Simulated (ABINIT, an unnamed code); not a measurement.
SrCl2 (Fm-3m), treated twice.

```
Sr Cl
1.0
     0.00000    3.48835    3.48835
     3.48835    0.00000    3.48835
     3.48835    3.48835    0.00000
Sr Cl
1 2
Direct
  0.00000 0.00000 0.00000
  0.25000 0.25000 0.25000
  0.75000 0.75000 0.75000
```

The cell and positions come from the Crystallography Open Database and are kept as given unless a step says otherwise.

The first (ABINIT, G0W0 on PBE, norm-conserving files, 2×2×2 mesh, 68 bands, screening to 114.3 eV, Godby-Needs plasmon pole) moved the gap on the mesh from 5.34 eV to 7.26 eV.

Question: What gap does the second give (ABINIT, one-shot COHSEX on PBE, norm-conserving files, 2×2×2 mesh, 68 bands, screening to 114.3 eV, static)?

8.56 eV, that is +1.30 eV from the first. The static limit lacks the factor Z and usually overshoots.

In the one-shot COHSEX run levels were corrected at 2 k points alone, so a gap called «on the mesh» is the least over those, and an edge elsewhere would be missed.

The 2×2×2 mesh is coarse for this cell, which bears on the long-range parts of exchange and screening.

Measured cost of this study's runs, whether or not they are used above (ABINIT, PBE, SrCl2, 3 atoms, cutoff 28 Ha), all on 1 thread of Arm Neoverse V1, shared host:

| run | k-mesh | bands | screening cutoff | frequencies | wall time |
| --- | --- | --- | --- | --- | --- |
| SCF | 6×6×6 | – | – | – | 39 s |
| states at fixed density | 2×2×2 | 163 | – | – | 78 s |
| screening | 2×2×2 | 68 | 4.2 Ha | plasmon pole | 10 s |
| G0W0 self-energy | 2×2×2 | 68 | 4.2 Ha | plasmon pole | 12 s |
| one-shot COHSEX self-energy | 2×2×2 | 68 | 4.2 Ha | – | 3.2 s |

Each time is that of one step. Some steps read the files of earlier runs, which need not all be listed here.

[Paths, hosts, dates, memory and timing lines, banners, echoed tables and standing remarks are left out of the program output.]

[Logs are printed without paths, hosts, clocks, repeated set-up lines and the standing remarks that a program may print on its own settings, such as how far it seeks lower states.]

[Runs of the session that timed out or met a known fault of the program may be left out.]

[Hosts, paths, dates, database ids (printed as entryN), source tags and the programs' standing remarks are cut or masked in the printed files.]

[G0W0 gaps are taken among the corrected bands and points alone; a level outside them can change the order at an edge.]

[Where the unnamed code stands beside ABINIT at settings called matched, ABINIT's density can come from a denser mesh and the files from another edition; pairs whose starting gaps differed by over 0.03 eV were left out, so agreement reads better than it is.]
